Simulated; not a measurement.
## Do the potentials matter for GW? Selenium (P3_121, 3 atoms a cell) at Γ

Aim: G0W0 levels of Selenium (P3_121, 3 atoms a cell) at Γ with PAW set soft_1, hard PAW, norm-conserving and all-electron data.

Main program and level: unnamed code; G0W0 on PBE, plane waves, several kinds of atomic data.

## Step 1: The starting structure

Symmetry: P3_121, No. 152, trigonal system. The conventional cell has a = 4.366 Å, b = 4.366 Å, c = 4.954 Å, α = 90.00°, β = 90.00°, γ = 120.00°. Nearest to Se lie 2 Se at 2.37 Å.

The cell and positions come from the Crystallography Open Database and are kept as given unless a step says otherwise.

## Step 2: PAW set soft_1 data

G0W0 replaces the xc potential by the self-energy, built once from these orbitals. Only a window of levels is corrected, while the sums run over the empty bands that the input names. This step takes PAW set soft_1 files.

This step: G0W0 on PBE, plane waves, PAW; PAW set soft_1.

input.yaml reads:

```yaml
crystal:
  lattice:
    - [4.3662, 0.0, 0.0]
    - [-2.1831, 3.781240118, 0.0]
    - [0.0, 0.0, 4.9536]
  atoms:
    - { symbol: Se, position: [0.2254, 0.0, 0.3333333333] }
    - { symbol: Se, position: [0.0, 0.2254, 0.6666666667] }
    - { symbol: Se, position: [0.7746, 0.7746, 0.0] }
kpoints:
  mp_grid: { grid: [6, 6, 4] }
hamiltonian:
  xc: pbe
  pseudopotentials: { kind: paw, paw: { folder: soft_1 } }
scf:
  occupations: { method: fixed }
gw:
  n_empty_bands: 341
  ecut_chi: 150.0
  qp_bands: [v6, c3]
  qp_kpoints: [[0, 0, 0]]
  screening: { model: contour_deformation }
```

Launch:

```sh
> dft run input.yaml --threads 3 --pin off --max-ram 92160MiB --backend cuda --events-out ev --progress --plain --runs-dir out --devices 1 --max-vram 13GiB
```

Numbers of over 12 decimals in the logs are rounded to 6 here.

Log:

```text
GPUs: using 1 of 1 available (devices: 1).
Engine: dft, x86_64-unknown-linux-gnu
Pseudopotentials: kind: paw
Pseudopotential: Se, paw, valence charge 16, recommended cutoff 420 eV (normal), soft_1/Se.paw
Functional definition: PBE
  parameter kappa = 0.804
  parameter beta = 0.066725
  exchange = pbe_x(kappa = kappa, mu = beta*pi^2/3)
  correlation = pbe_c(beta = beta)
device memory: the entry about to start is reckoned to put 0.9 GiB on a device that reports 20.9 GiB free (of which the cap on the GPU budget leaves the run 13.0 GiB)
GPU FFT provider: cuFFT
GPU libraries: cuBLAS 13.8.2, cuFFT 12.4.0, cuSOLVER 12.3.4
Crystal: 3 atoms, lattice volume = 81.782 Å³
Basis set: ecut = 420 eV, 1583 PW (Γ)
Bands: 29, of which v1, the nominal top of the filled ones, is band 24 counted from 1 (23 counted from 0)
Symmetry: 6 space group operations
Space group: P3121 (ITA 152), of the structure as read, at distance tolerance 4.3e-5 Å
k-points: 24 of 144 (time reversal used)
Non-local potential: Se, projectors of the file, l = 0: 2, l = 1: 2, l = 2: 3, l = 3: 1
PAW form: soft (Blöchl's): semilocal exchange-correlation on the pseudo side does not see the compensation charge
PAW one-centre angular grid: Se, 590 points (default); XC on 64 Gauss nodes
Initial density: superposition of atomic densities (chi_scale 0.1, normalization cell)
Initial wavefunctions: pseudopotential atomic-orbital guess
GPU buffer pool allocated for 32400 grid points (all kernels)
GPU transforms: local potential and band sums: pruned to the plane-wave sphere, on 30×30×36
Functional: x = pbe(κ = 0.804, μ = 0.219515), c = pbe(β = 0.066725)
SCF iter   1: F=—  HF=-16407.299670 eV  |F-HF|=—  |Δ(HF+E_count)|=         —  Δρ=2.78e-2  dr2=3.89e-1  ethr=3.10e-3  ⟨swp⟩=4.7  Hψ=2552  notcnv=0  defer=56
preconditioner: auto → Resta (q_TF=auto, 2.496 Å⁻¹)  ε∞=3.8  [insulator: Δε(μ)=1.127 eV  Ē_g=10.457 eV  n_scr=20 (ndim 8)  ℏωp=17.4 eV  f_vac=0.063  ε∞_Penn≈3.8]
SCF iter   2: F=—  HF=-16407.242376 eV  |F-HF|=—  |Δ(HF+E_count)|=   5.73e-2  Δρ=1.54e-2  dr2=1.23e-1  ethr=8.11e-4  ⟨swp⟩=2.0  Hψ=939  notcnv=0  defer=67
SCF iter   3: F=—  HF=-16407.226581 eV  |F-HF|=—  |Δ(HF+E_count)|=   1.58e-2  Δρ=1.57e-3  dr2=1.72e-3  ethr=2.56e-4  ⟨swp⟩=2.4  Hψ=878  notcnv=0  defer=69
SCF iter   4: F=—  HF=-16407.227419 eV  |F-HF|=—  |Δ(HF+E_count)|=   8.38e-4  Δρ=6.17e-4  dr2=2.29e-4  ethr=3.58e-6  ⟨swp⟩=2.0  Hψ=1297  notcnv=0  defer=71
SCF iter   5: F=—  HF=-16407.227546 eV  |F-HF|=—  |Δ(HF+E_count)|=   1.27e-4  Δρ=2.01e-4  dr2=3.77e-5  ethr=4.77e-7  ⟨swp⟩=2.0  Hψ=1297  notcnv=0  defer=71
SCF iter   6: F=—  HF=-16407.227618 eV  |F-HF|=—  |Δ(HF+E_count)|=   7.28e-5  Δρ=5.28e-5  dr2=2.41e-6  ethr=7.86e-8  ⟨swp⟩=2.0  Hψ=888  notcnv=0  defer=46
SCF iter   7: F=-16407.227624 eV  HF=-16407.227624 eV  |F-HF|=1.06e-7  |Δ(HF+E_count)|=   5.52e-6  Δρ=1.06e-5  dr2=6.76e-8  ethr=2.08e-10  ⟨swp⟩=7.1  Hψ=3165  notcnv=0
SCF 1 converged in 7 iterations: F = -16407.227624 eV  dr2 = 6.76e-8
[...]
device memory: the entry about to start is reckoned to put 1.0 GiB (of the 1.1 GiB reckoned in all, the device holds 0.1 GiB already) on a device that reports 20.9 GiB free (of which the cap on the GPU budget leaves the run 12.9 GiB)
NSCF: frozen V_eff on 24 k-points, pencils in batches of 32, up to order 116
[...]
device memory: the entry about to start is reckoned to put 5.5 GiB on a device that reports 19.8 GiB free (of which the cap on the GPU budget leaves the run 13.0 GiB)
NSCF: frozen V_eff on 24 k-points
G₀W₀ screening: q 1/24
[... further progress lines ...]
SCF converged after 7 iterations
Free energy (F): -16407.227624 eV
Harris-Foulkes:  -16407.227624 eV  (|F-HF|=1.06e-7)
Internal energy: -16407.227624 eV  (E = F + TS)
E sigma→0 (E₀):  -16407.227624 eV
Fermi energy:    6.527454 eV
--- Per-component energies (eV) ---
  E_band       = -1244.097099
  E_kinetic    = 329.277930
  E_local      = -8421.310229  (includes V_loc(G=0)·N_el)
  E_nonlocal   = -1060.724501
  E_hartree    = 4372.041885
  E_xc         = -253.943232
  E_vxc        = -269.212467  (∫ρ·V_xc dr)
  E_paw        = -6390.993711  (= ΣΔE_a)
  E_vpaw       = -566.212201  (= ΣTr[D̂ρ^β])
  E_aug_tail   = -0.001113  (compensation charges beyond the density's cutoff)
  E_ewald      = -4981.574654
  E_smearing   = -0.000000  (= −TS)
  E_closure    = 0.000000  (closes the sum)
  Σ components = -16407.227624   (vs F -16407.227624, Δ=0.00e0)
--- Band table (eV; the first three rows and the last of 24) ---
  k-point 0: bands = [... 20 lower, 2.7575, 4.4707, 4.4707, 6.1043, 8.4024, 8.4024, 8.6787, 12.6864, ... 1 higher]
  k-point 1: bands = [... 20 lower, 3.0174, 4.5681, 4.9450, 5.6795, 7.9720, 8.0427, 8.2135, 13.2633, ... 1 higher]
  k-point 2: bands = [... 20 lower, 3.1291, 4.9683, 4.9683, 5.3905, 7.7285, 7.7285, 7.7960, 12.7991, ... 1 higher]
  k-point 23: bands = [... 20 lower, 1.5638, 5.5293, 6.2984, 6.2984, 7.5497, 9.2295, 9.2295, 13.1808, ... 1 higher]
--- G₀W₀: contour deformation, 7 samples at zero and on the imaginary axis and 2 off it, 144 q-points, 341 empty bands' worth ---
  eigenvalues of the whole cell's RPA ε∞ on this k-mesh (on a slab, of 1 + 4πα/V) = 9.1379, 9.1379, 13.7065; static W/v taken at q = 0 is 0.091473
  bands read: the sum over 365 bands ends inside a degenerate multiplet in 1 slot, whose members it reads at an even weight; the widest, k=21: bands 365 to 366 (counted from 1) at 1/2 each
    ik  band        ε_KS         Σx   Σc(E_QP)       V_xc       Z   E_QP_lin       E_QP  E_QP is
     0    19      2.6782   -18.2641     2.2830   -15.4537  0.6964     2.1496     2.1508  root
     0    20      2.6782   -18.2641     2.2830   -15.4537  0.6964     2.1496     2.1508  root
     0    21      2.7575   -17.0967     2.6421   -13.8967  0.6873     2.1890     2.1996  root
     0    22      4.4707   -17.1437     2.6343   -13.9114  0.6811     3.8500     3.8727  root
     0    23      4.4707   -17.1437     2.6343   -13.9114  0.6811     3.8500     3.8727  root
     0    24      6.1043   -17.6169     1.9759   -15.0073  0.7214     5.4585     5.4706  root
     0    25      8.4024   -10.7755    -4.1076   -15.0568  0.7261     8.5770     8.5761  root
     0    26      8.4024   -10.7755    -4.1076   -15.0568  0.7261     8.5770     8.5761  root
     0    27      8.6787    -9.9993    -4.1431   -14.3000  0.7277     8.8370     8.8363  root
```

Run time: 43 s. Hardware: 1 × NVIDIA H100 80GB HBM3 (shared by 6 runs) with 3 threads of AMD EPYC 7R13 (Zen 3), shared host; peak memory 1.5 GiB.

Numbers from this step:

```
bands summed                                 : 365
RPA ε∞ on this mesh (eigenvalues)            : 9.138, 9.138, 13.71
plane waves in the screening matrix          : 351
q-points in the mesh                         : 144
least direct G0W0 gap on the computed points : 3.105 eV
```

## Step 3: Hard PAW data

This step: G0W0 on PBE, plane waves, PAW.

Changes to input.yaml since step 2:

```diff
@@ -13,3 +13,3 @@
   xc: pbe
-  pseudopotentials: { kind: paw, paw: { folder: soft_1 } }
+  pseudopotentials: { kind: paw, source: dft }
 scf:
```

Log:

```text
GPUs: using 1 of 1 available (devices: 1).
[...]
GPU FFT provider: cuFFT
GPU libraries: cuBLAS 13.8.2, cuFFT 12.4.0, cuSOLVER 12.3.4
Crystal: 3 atoms, lattice volume = 81.782 Å³
Basis set: ecut = 580 eV, 2605 PW (Γ)
Bands: 29, of which v1, the nominal top of the filled ones, is band 24 counted from 1 (23 counted from 0)
[... 1 set-up line left out ...]
[...]
k-points: 24 of 144 (time reversal used)
[...]
GPU buffer pool allocated for 51840 grid points (all kernels)
[...]
SCF iter   1: F=—  HF=-16407.428280 eV  |F-HF|=—  |Δ(HF+E_count)|=         —  Δρ=2.75e-2  dr2=3.87e-1  ethr=3.10e-3  ⟨swp⟩=4.6  Hψ=2520  notcnv=0  defer=63
[...]
SCF iter   7: F=-16407.357375 eV  HF=-16407.357375 eV  |F-HF|=6.69e-8  |Δ(HF+E_count)|=   4.13e-6  Δρ=5.96e-6  dr2=2.31e-8  ethr=2.08e-10  ⟨swp⟩=6.3  Hψ=2692  notcnv=0
SCF 1 converged in 7 iterations: F = -16407.357375 eV  dr2 = 2.31e-8
[...]
NSCF: frozen V_eff on 24 k-points, pencils in batches of 32, up to order 116
[...]
NSCF: frozen V_eff on 24 k-points
G₀W₀ screening: q 1/24
[... further progress lines ...]
SCF converged after 7 iterations
Free energy (F): -16407.357375 eV
[...]
Internal energy: -16407.357375 eV  (E = F + TS)
E sigma→0 (E₀):  -16407.357375 eV
Fermi energy:    7.601504 eV
[...]
--- Band table (eV; the first three rows and the last of 24) ---
  k-point 0: bands = [... 20 lower, 3.8321, 5.5460, 5.5460, 7.1801, 9.4819, 9.4819, 9.7543, 13.7601, ... 1 higher]
  k-point 1: bands = [... 20 lower, 4.0907, 5.6432, 6.0206, 6.7552, 9.0500, 9.1215, 9.2890, 14.3379, ... 1 higher]
  k-point 2: bands = [... 20 lower, 4.2028, 6.0437, 6.0437, 6.4663, 8.8048, 8.8048, 8.8745, 13.8737, ... 1 higher]
  k-point 23: bands = [... 20 lower, 2.6379, 6.6046, 7.3725, 7.3725, 8.6310, 10.3063, 10.3063, 14.2564, ... 1 higher]
[...]
0    19      3.7516   -18.2598     2.2753   -15.4501  0.6960     3.2161     3.2173  root
     0    20      3.7516   -18.2598     2.2753   -15.4501  0.6960     3.2161     3.2173  root
     0    21      3.8321   -17.0952     2.6335   -13.8969  0.6868     3.2575     3.2673  root
     0    22      5.5460   -17.1421     2.6268   -13.9093  0.6815     4.9166     4.9400  root
     0    23      5.5460   -17.1421     2.6268   -13.9093  0.6815     4.9166     4.9400  root
     0    24      7.1801   -17.6156     1.9670   -15.0036  0.7216     6.5225     6.5351  root
     0    25      9.4819   -10.7773    -4.1179   -15.0579  0.7263     9.6452     9.6445  root
     0    26      9.4819   -10.7773    -4.1179   -15.0579  0.7263     9.6452     9.6445  root
     0    27      9.7543   -10.0066    -4.1522   -14.3071  0.7280     9.9032     9.9026  root
```

Run time: 54 s. Hardware: 1 × NVIDIA H100 80GB HBM3 (shared by 6 runs) with 3 threads; peak memory 1.6 GiB.

Numbers from this step:

* bands summed: 365
* RPA ε∞ on this mesh (eigenvalues): 9.110, 9.110, 13.67
* plane waves in the screening matrix: 351
* q-points in the mesh: 144
* least direct G0W0 gap on the computed points: 3.109 eV

## Step 4: Norm-conserving data

This step: G0W0 on PBE, plane waves, norm-conserving pseudopotentials.

Changes to input.yaml since step 3:

```diff
@@ -13,3 +13,3 @@
   xc: pbe
-  pseudopotentials: { kind: paw, source: dft }
+  pseudopotentials: { kind: nc }
 scf:
```

Log:

```text
GPUs: using 1 of 1 available (devices: 1).
[...]
GPU FFT provider: cuFFT
GPU libraries: cuBLAS 13.8.2, cuFFT 12.4.0, cuSOLVER 12.3.4
Crystal: 3 atoms, lattice volume = 81.782 Å³
Basis set: ecut = 1170.089609 eV, 7383 PW (Γ)
Bands: 29, of which v1, the nominal top of the filled ones, is band 24 counted from 1 (23 counted from 0)
[... 1 set-up line left out ...]
[...]
k-points: 24 of 144 (time reversal used)
[...]
0    22      5.3464   -17.1297     2.6445   -13.9039  0.6806     4.7436     4.7652  root
     0    23      5.3464   -17.1297     2.6445   -13.9039  0.6806     4.7436     4.7652  root
     0    24      6.9774   -17.6075     1.9913   -15.0033  0.7210     6.3532     6.3646  root
     0    25      9.2547   -10.8007    -4.0853   -15.0800  0.7257     9.4497     9.4487  root
     0    26      9.2547   -10.8007    -4.0853   -15.0800  0.7257     9.4497     9.4487  root
     0    27      9.5330   -10.0184    -4.1311   -14.3279  0.7272     9.7124     9.7115  root
[key lines of the parts left out:]
SCF converged after 7 iterations
Free energy (F): -9896.953876 eV
Fermi energy:    7.397734 eV
```

Wall time 82 s (1 × NVIDIA H100 80GB HBM3 (shared by 6 runs) with 3 threads); peak memory 2.4 GiB.

This step gave:

```yaml
bands_summed: 365
rpa_eps_infinity_on_this_mesh_eigenvalues: 9.254, 9.254, 13.84
plane_waves_in_the_screening_matrix: 351
least_direct_g0w0_gap_on_the_computed_points: 3.084 eV
```

## Step 5: All-electron data

This step: G0W0 on PBE, plane waves, all-electron datasets made for the crystal.

Changes to input.yaml since step 4:

```diff
@@ -13,3 +13,3 @@
   xc: pbe
-  pseudopotentials: { kind: nc }
+  pseudopotentials: { kind: all_electron }
 scf:
```

Log:

```text
GPUs: using 1 of 1 available (devices: 1).
[...]
GPU FFT provider: cuFFT
GPU libraries: cuBLAS 13.8.2, cuFFT 12.4.0, cuSOLVER 12.3.4
Crystal: 3 atoms, lattice volume = 81.782 Å³
Basis set: ecut = 2805 eV, 27649 PW (Γ), exchange–correlation on 160×160×180 points (8 copies of the dense FFT grid, shifted against one another)
Bands: 62, of which v1, the nominal top of the filled ones, is band 51 counted from 1 (50 counted from 0)
[...]
0    49      7.0960   -17.1462     2.6327   -13.9164  0.6818     6.4761     6.4990  root
     0    50      7.0960   -17.1462     2.6327   -13.9164  0.6818     6.4761     6.4990  root
     0    51      8.7291   -17.6166     1.9756   -15.0091  0.7218     8.0851     8.0972  root
     0    52     11.0372   -10.7686    -4.1129   -15.0609  0.7265    11.2175    11.2166  root
     0    53     11.0372   -10.7686    -4.1129   -15.0609  0.7265    11.2175    11.2166  root
     0    54     11.3101    -9.9975    -4.1475   -14.3091  0.7282    11.4749    11.4742  root
[key lines of the parts left out:]
SCF converged after 7 iterations
Free energy (F): -198376.963659 eV
Fermi energy:    9.152535 eV
```

The job ended after 5.8 min (1 × NVIDIA H100 80GB HBM3 (shared by 6 runs) with 3 threads; peak memory 6.4 GiB).

This step gave:

```yaml
bands_summed: 392
rpa_eps_infinity_on_this_mesh_eigenvalues: 9.079, 9.079, 13.64
plane_waves_in_the_screening_matrix: 351
least_direct_g0w0_gap_on_the_computed_points: 3.119 eV
```

## Step 6: The levels at Γ

PBE levels at Γ, in eV from the top filled level at Γ, which need not be the valence top:

```csv
band,PAW set soft_1,hard PAW,norm-conserving,all-electron
v6,-3.426,-3.429,-3.427,-3.422
v5,-3.426,-3.429,-3.427,-3.422
v4,-3.347,-3.348,-3.351,-3.343
v3,-1.634,-1.634,-1.631,-1.633
v2,-1.634,-1.634,-1.631,-1.633
v1,0.000,0.000,0.000,0.000
c1,2.298,2.302,2.277,2.308
c2,2.298,2.302,2.277,2.308
c3,2.574,2.574,2.556,2.581
```

G0W0 levels at Γ, in eV from the top filled level at Γ, which need not be the valence top:

```csv
band,PAW set soft_1,hard PAW,norm-conserving,all-electron
v6,-3.320,-3.318,-3.318,-3.314
v5,-3.320,-3.318,-3.318,-3.314
v4,-3.271,-3.268,-3.276,-3.265
v3,-1.598,-1.595,-1.599,-1.598
v2,-1.598,-1.595,-1.599,-1.598
v1,0.000,0.000,0.000,0.000
c1,3.106,3.109,3.084,3.119
c2,3.106,3.109,3.084,3.119
c3,3.366,3.367,3.347,3.377
```

Times are wall times on 1 × NVIDIA H100 80GB HBM3 (shared by 6 runs) with 3 threads of AMD EPYC 7R13 (Zen 3), shared host, good to a factor of about two.

| data | cutoff (eV) | plane waves | electrons | time | host memory (GiB) |
| --- | --- | --- | --- | --- | --- |
| PAW set soft_1 | 420 | 1583 | 48.0 | 43 s | 1.5 |
| hard PAW | 580 | 2605 | 48.0 | 54 s | 1.6 |
| norm-conserving | 1170 | 7383 | 48.0 | 82 s | 2.4 |
| all-electron | 2805 | 27649 | 102.0 | 5.8 min | 6.4 |

## Step 7: What came out

```
PAW set soft_1  : direct gap at Γ 3.11 eV (start 2.30 eV)
hard PAW        : direct gap at Γ 3.11 eV (start 2.30 eV)
norm-conserving : direct gap at Γ 3.08 eV (start 2.28 eV)
all-electron    : direct gap at Γ 3.12 eV (start 2.31 eV)
settings        : 6×6×4 mesh, 341 empty bands, screening to 150 eV
```

What this shows: Against the all-electron run, the direct G0W0 gap at Γ differs by −0.01 eV (PAW set soft_1), −0.01 eV (hard PAW) and −0.04 eV (norm-conserving), and the starting gap by −0.01, −0.01 and −0.03 eV. The largest difference in any level is −0.04 eV, for c1 on norm-conserving data. All runs share mesh, empty bands and screening cutoff, which are modest; harder data converge more slowly in bands, so part of the differences is basis error. The many-body steps are scalar-relativistic: spin-orbit coupling is not in them.

[Paths, hosts, dates, memory and timing lines, banners, echoed tables and standing remarks are left out of the program output.]

[Logs are printed without paths, hosts, clocks, repeated set-up lines and the standing remarks that a program may print on its own settings, such as how far it seeks lower states.]

[Runs of the session that timed out or met a known fault of the program may be left out.]

[Cells called generated may have been cut or substituted from an entry of the Crystallography Open Database or the Materials Project.]

[Hosts, paths, dates, database ids (printed as entryN), source tags and the programs' standing remarks are cut or masked in the printed files.]
